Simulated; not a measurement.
# C (Fd-3m):Au_C, thermodynamic levels from a 128-atom cell

Wanted: the transition levels of a substitutional impurity in C (Fd-3m), from a cell of 128 host atoms with 1 C taken out and 1 Au put in.

Calculated with an electronic-structure code; place-levels on PBEsol runs: charge-transition levels and formation energies with image-charge correction and potential alignment at the atomic sites; PAW set soft_1.

**Measured values to reproduce.**

“Enhanced Electron Emission Performance and Air‐Surface Stability in ScO‐Terminated Diamond for Thermionic Energy Converters” (2024, pmc:11600692) quotes from earlier work for C, diamond (bulk crystal): band gap (experimental band gap used as input) 5.47 eV [Literature experimental gap used as input, no source or temperature given; indirect gap …].

This is a report of a sequence of runs, with most program output left out.

**1. The structure**

The cell holds 128 atoms: 127 C and 1 Au. Its edges and angles: a = 10.052 Å, b = 10.052 Å, c = 10.052 Å, α = 60.0°, β = 60.0°, γ = 60.0°. It derives from C (space group Fd-3m). Nearest the centre at fractional (0.500, 0.500, 0.500): Au85 at 0.00 Å, C86 at 1.54 Å, C54 at 1.54 Å, C78 at 1.54 Å, C84 at 1.54 Å, C53 at 2.51 Å, C55 at 2.51 Å, C83 at 2.51 Å.

Screening for the image-charge correction: ε∞ = 5.87, ε0 = 5.87, from a response run on this crystal (DFPT, PBEsol) at that run's own cell.

The cell's shortest repeat is 10.1 Å.

**2. Charge states**

A transition level is the Fermi level at which two charge states cost the same, so each charge needs its own total energy, at its own relaxed structure.

Each atom starts 0.05 Å or so off its site in a random direction: a symmetric start keeps its symmetry, and would miss off-centre moves and Jahn–Teller distortions. Forces are taken at one point at (¼, ¼, ¼). The cell holds 1 electron more than the neutral one, with a uniform background that keeps it neutral on the whole.

The sampling was tested on the host first: at the k-points planned (1x1x1 shifted 0.25 0.25 0.25) its energy lies 0.034 eV an atom from the dense-mesh value, so the final energies take a denser sampling.

One state's input; the others differ in charge, spin, start and seed, and in occupations where the table says so.

Contents of qm1.relax/input.yaml:

```yaml
crystal:
  lattice:
    - [0.0, 1.77688093, 1.77688093]
    - [1.77688093, 0.0, 1.77688093]
    - [1.77688093, 1.77688093, 0.0]
  atoms:
    - { symbol: C, position: [0.0, 0.0, 0.0] }
    - { symbol: C, position: [0.25, 0.25, 0.25] }
  supercell: [4, 4, 4]
  defects: [{ substitution: { at: 84, symbol: Au } }]
total_charge: -1
basis:
  ecutwfc: 420
  xc_grid: 2
hamiltonian:
  xc: pbesol
  pseudopotentials: { kind: paw, paw: { folder: soft_1 }, xc_functional: pbe }
kpoints:
  mp_grid: { grid: [1, 1, 1], shift: [0.25, 0.25, 0.25] }
scf:
  occupations: { method: fixed }
  max_iter: 80
output:
  forces: true
  charged_corrections: { epsilon: 5.87, static_epsilon: 5.87 }
relax:
  f_tol: 0.02
  max_steps: 80
  random_displacement: { amplitude: 0.05, seed: 7937 }
checkpoint:
  write: "../qm1.relax.run"
  compress: false
  write_wavefunctions: true
  write_every: 100000
```

On the command line:

```console
$ dft run input.yaml --threads 4 --pin off --max-ram 7536MiB --backend cpu --events-out ev --progress --plain --runs-dir out
```

Defect states can disperse in a cell of this size, so the energy is taken again at a 2×2×2 shifted mesh, on the relaxed structure.

The run of this state that the levels use, under PBEsol:

Contents of qm1.point/input.yaml:

```yaml
crystal:
  checkpoint: "../qm1.relax.run"
  host: checkpoint
total_charge: -1
basis:
  ecutwfc: 420
  xc_grid: 2
hamiltonian:
  xc: pbesol
  pseudopotentials: { kind: paw, paw: { folder: soft_1 }, xc_functional: pbe }
kpoints:
  mp_grid: { grid: [2, 2, 2], shift: [0.5, 0.5, 0.5] }
scf:
  occupations: { method: fermi_dirac, width: 0.01 }
  max_iter: 80
output:
  forces: true
  eigenvalues: true
  charged_corrections:
    epsilon: 5.87
    static_epsilon: 5.87
    defect_position: [0.5, 0.5, 0.5]
  eigenstates: { localisation: true }
  populations: true
  band_densities: [{ bands: [v1, v1] }, { bands: [c1, c1] }]
  write_density: true
  write_potential: true
  volumetric_format: npy
checkpoint:
  read: "../qm1.relax.run"
  write: "../qm1.point.run"
  compress: false
  write_wavefunctions: false
  write_every: 100000
```

Relaxations under PBEsol at one point at (¼, ¼, ¼); times on 4 threads of Intel Xeon Platinum 8488C (Sapphire Rapids), shared host:

| charge | moment (μB) | occupations | outcome | steps | largest displacement against the far atoms (Å) | time |
| --- | --- | --- | --- | --- | --- | --- |
| −1 | 0 | fixed | converged | 11 | 0.38 | 87 s |
| 0 | 1 | fixed | converged | 13 | 0.41 | 4.6 min |
| +1 | 0 | fixed | converged | 9 | 0.42 | 78 s |
| −1 | 2 | fixed | converged | 10 | 0.42 | 2.9 min |
| +1 | 2 | fixed | converged | 14 | 0.38 | 3.5 min |

Single points under PBEsol at a 2×2×2 shifted mesh; times on 4 threads of Intel Xeon Platinum 8488C (Sapphire Rapids), shared host:

| charge | moment (μB) | occupations | outcome | time |
| --- | --- | --- | --- | --- |
| −1 | 0 | fermi-dirac | converged | 58 s |
| 0 | 1 | fermi-dirac | converged | 2.7 min |
| +1 | 0 | fermi-dirac | converged | 56 s |
| −1 | 2 | fermi-dirac | converged | 2.7 min |
| +1 | 2 | fermi-dirac | converged | 2.2 min |

Distances (Å) from Au85 to the nearest atoms after relaxation with PBEsol:

| charge | moment (μB) | 1. | 2. | 3. | 4. | 5. | 6. |
| --- | --- | --- | --- | --- | --- | --- | --- |
| −1 | 0 | C 1.89 | C 1.89 | C 1.90 | C 1.90 | C 2.54 | C 2.54 |
| −1 | 2 | C 1.89 | C 1.90 | C 1.90 | C 1.90 | C 2.53 | C 2.53 |
| 0 | 1 | C 1.87 | C 1.87 | C 1.91 | C 1.91 | C 2.48 | C 2.49 |
| +1 | 0 | C 1.87 | C 1.88 | C 1.89 | C 1.90 | C 2.45 | C 2.52 |
| +1 | 2 | C 1.89 | C 1.89 | C 1.89 | C 1.90 | C 2.52 | C 2.52 |

**3. place-levels, PBEsol**

A charged cell interacts with its images and the background, and its potential has another zero than the host's. place-levels removes the first by a point-charge model, screened by the static dielectric constant since the ions have relaxed around the charge, and the second by comparing potentials at atoms far from the defect.

The host is a run of the defect-free crystal in the same cutoffs, grids and k-points, so that basis and sampling errors cancel in part in the differences. The host is run in a cell of 2 atoms on a matching mesh. Its band edges are searched through the zone by a band path, so the gap is smaller than, or equal to, that on the mesh. Chemical potentials are energies per atom of C (diamond) and Au (fcc), run with the same functional and cutoff. Carbon is taken as diamond, which semilocal functionals can put about 0.1 eV an atom over graphite.

Contents of levels.point.yaml:

```yaml
host:
  run: host.point.run
states: [qm1.point.run, q0_M1.point.run, qp1.point.run, qm1_M2.point.run, qp1_M2.point.run]
geometry_from:
  qm1.point.run: qm1.relax.run
  q0_M1.point.run: q0_M1.relax.run
  qp1.point.run: qp1.relax.run
  qm1_M2.point.run: qm1_M2.relax.run
  qp1_M2.point.run: qp1_M2.relax.run
  host.point.run: host.relax.run
chemical_potentials:
  C:
    energy: -246.668769
    dataset: "<sha256 of the dataset>"
  Au:
    energy: -13008.841275
    dataset: "<sha256 of the dataset>"
epsilon: 5.87
static_epsilon: 5.87
vertical:
  - { from: qm1.point.run, to: qm1.point_neutral.run }
  - { from: qp1.point.run, to: qp1.point_neutral.run }
  - { from: qm1_M2.point.run, to: qm1_M2.point_neutral.run }
  - { from: qp1_M2.point.run, to: qp1_M2.point_neutral.run }
```

On the command line:

```console
$ dft place-levels levels.point.yaml -- --threads 4 --pin off --max-ram 7536MiB
```

The job ended after 0.84 s (4 threads of Intel Xeon Platinum 8488C (Sapphire Rapids), shared host).

Levels between the charges placed, in eV above the valence top:

|  | gap (eV) | (+1/0) | (0/−1) |
| --- | --- | --- | --- |
| PBEsol | 4.02 | 1.46 | 2.71 |

Corrections by state:

| charge | moment (μB) | image terms and alignment (eV) | band filling (eV) | ε used | over the lowest of its charge, as the program ranks them, band filling apart (eV) |
| --- | --- | --- | --- | --- | --- |
| +1 | 2.0 | 0.787 | - | 5.87 | 0.000 |
| 0 | 1.0 | 0.000 | - | - | 0.000 |
| −1 | 0.0 | -0.080 | - | 5.87 | 0.000 |
| +1 | 0.0 | 0.786 | - | 5.87 | 0.015 |
| −1 | 2.0 | -0.082 | - | 5.87 | 0.017 |

The charged structures listed were also run neutral, and place-levels reads from each pair, by the potential or the spins, how wide the charge is by which they differ; that can be the carrier of either run.

| charge | rms radius (Å) | spread where it is widest against the cell (Å) | wide from (Å) | reading |
| --- | --- | --- | --- | --- |
| +1 | 2.3 | 1.38 | 1.42 | narrow |
| −1 | 2.1 | 1.25 | 1.42 | narrow |

The neutral runs of these pairs need not share the spin of the lowest neutral state, and very wide values only mean spread over the cell.

From the program's caveats on the states, each cut to its opening words:

- charge +1 (2 μB), −1 (2 μB): how wide its charge is, is not read beside other atoms or cores, and a band state would take no correction
- charge 0 (1 μB): its moments are held at its close (magnetization.spin_locking), by a field of 0.010 eV a Bohr magneton, and its energy and levels are of the state that this [...]
- charge −1: its alignment with the host at atomic sites is doubtful: the mean over the far sites moves by +0.0675 eV from their farther parts to their nearer, more than [...]
- charge −1 (2 μB): its alignment with the host at atomic sites is doubtful: the mean over the far sites moves by +0.0681 eV from their farther parts to their nearer, more than [...]

Chemical potentials of the elements' reference phases, run alike. Formation energy by charge state (elemental references; gap 4.02 eV):

| charge | at valence top (eV) | at conduction bottom (eV) | correction included (eV) |
| --- | --- | --- | --- |
| +1 | 13.99 | 18.01 | 0.79 |
| 0 | 15.45 | 15.45 | 0.00 |
| −1 | 18.16 | 14.14 | -0.08 |

| Fermi level (eV) | lowest formation energy (eV) |
| --- | --- |
| 0.00 | 13.99 |
| 0.37 | 14.35 |
| 0.73 | 14.72 |
| 1.10 | 15.08 |
| 1.46 | 15.45 |
| 1.83 | 15.45 |
| 2.19 | 15.45 |
| 2.56 | 15.45 |
| 2.92 | 15.24 |
| 3.29 | 14.87 |
| 3.65 | 14.51 |
| 4.02 | 14.14 |

**4. Effect of the sampling**

The relaxations' own energies give the levels at their sampling, for comparison.

Contents of levels.relax_mesh.yaml:

```yaml
host:
  run: host.relax.run
states: [qm1.relax.run, q0_M1.relax.run, qp1.relax.run, qm1_M2.relax.run, qp1_M2.relax.run]
chemical_potentials:
  C:
    energy: -246.668769
    dataset: "<sha256 of the dataset>"
  Au:
    energy: -13008.841275
    dataset: "<sha256 of the dataset>"
```

On the command line:

```console
$ dft place-levels levels.relax_mesh.yaml -- --threads 4 --pin off --max-ram 7536MiB
```

Elapsed: 0.23 s, on 4 threads.

Levels between neighbouring charges, in eV above the valence top:

|  | gap (eV) | (+1/0) | (0/−1) |
| --- | --- | --- | --- |
| one point at (¼, ¼, ¼) | 4.01 | 1.58 | 2.78 |
| a 2×2×2 shifted mesh | 4.02 | 1.46 | 2.71 |

Going from one point at (¼, ¼, ¼) to a 2×2×2 shifted mesh moves the levels that carry no band-filling term by up to 0.12 eV and formation energies against the elements by up to 0.72 eV.

**5. Results**

```yaml
gap_of_the_host: 4.02 eV (PBEsol)
level_plus_1_over_0: 1.46 eV above the valence top
level_0_minus_1: 2.71 eV above the valence top
lowest_of_the_charges_placed_just_above_the_valence_top_0p02_ev: +1
lowest_of_the_charges_placed_just_below_the_conduction_bottom_0p02_ev: −1
lowest_formation_energy_at_mid_gap_of_the_charges_run_elemental_references: 15.45 eV
standing_of_these_levels: doubtful, see below
```

What this shows: Of the charges placed (−1, 0 and +1), the lowest changes at 1.46 eV (+1/0) and 2.71 eV (0/−1) above the valence top, in a gap of 4.02 eV. A neutral run at a charged structure lies 0.03 eV below the neutral state placed. Unless it holds a band carrier, charge 0 isn't at its lowest here, and with that energy the steps would read (+1/0) 1.44 eV and (0/−1) 2.74 eV, which can change which charges are lowest. Charges above +1 and below −1 were not placed, so these runs say nothing of levels that involve them. States placed: +1 at 2 μB and 0 μB; 0 at 1 μB; −1 at 0 μB and 2 μB. Other spin states or structures, where not listed, weren't placed. Au is taken at its element; compounds, which aren't counted here, bound the chemical potentials and would shift these formation energies. Going from one point at (¼, ¼, ¼) to a 2×2×2 shifted mesh moves the levels that carry no band-filling term by up to 0.12 eV and formation energies against the elements by up to 0.72 eV. The program doubts the alignment of potentials for at least one state, a sign that the cell is small. Limits: PBEsol makes the gap too small and tends to spread out bound carriers; spin–orbit coupling, which can matter with heavy atoms, is left out; force components of up to 0.56 eV/Å remain in a run at the final settings.

Calculation against experiment:

```
                             quantity  measured           PBEsol
band gap (least gap of the host) (eV)      5.47  4.02 (-1.45 eV)
```

Measured values from pmc:11600692 (2024).

**Verdict.** The band gap is off by -1.45 eV: a clear miss. Local and semilocal functionals usually give gaps below the measured ones. Zero-point and thermal motion shift the measured gap.

[Logs are printed without paths, hosts, clocks, repeated set-up lines and the standing remarks that a program may print on its own settings, such as how far it seeks lower states.]

[Hosts, paths, dates, database ids (printed as entryN), source tags and the programs' standing remarks are cut or masked in the printed files.]

[Where a table of states has a column of steps, it counts the stored structures, which are thinned; the runs took as many ionic steps or more.]

[A defect's name tells the site on which it was built; relaxed atoms can leave that site.]

[For some hosts the program warned that the k-mesh of the response run may be too coarse for force constants and the static dielectric constant; such warnings are not shown here.]
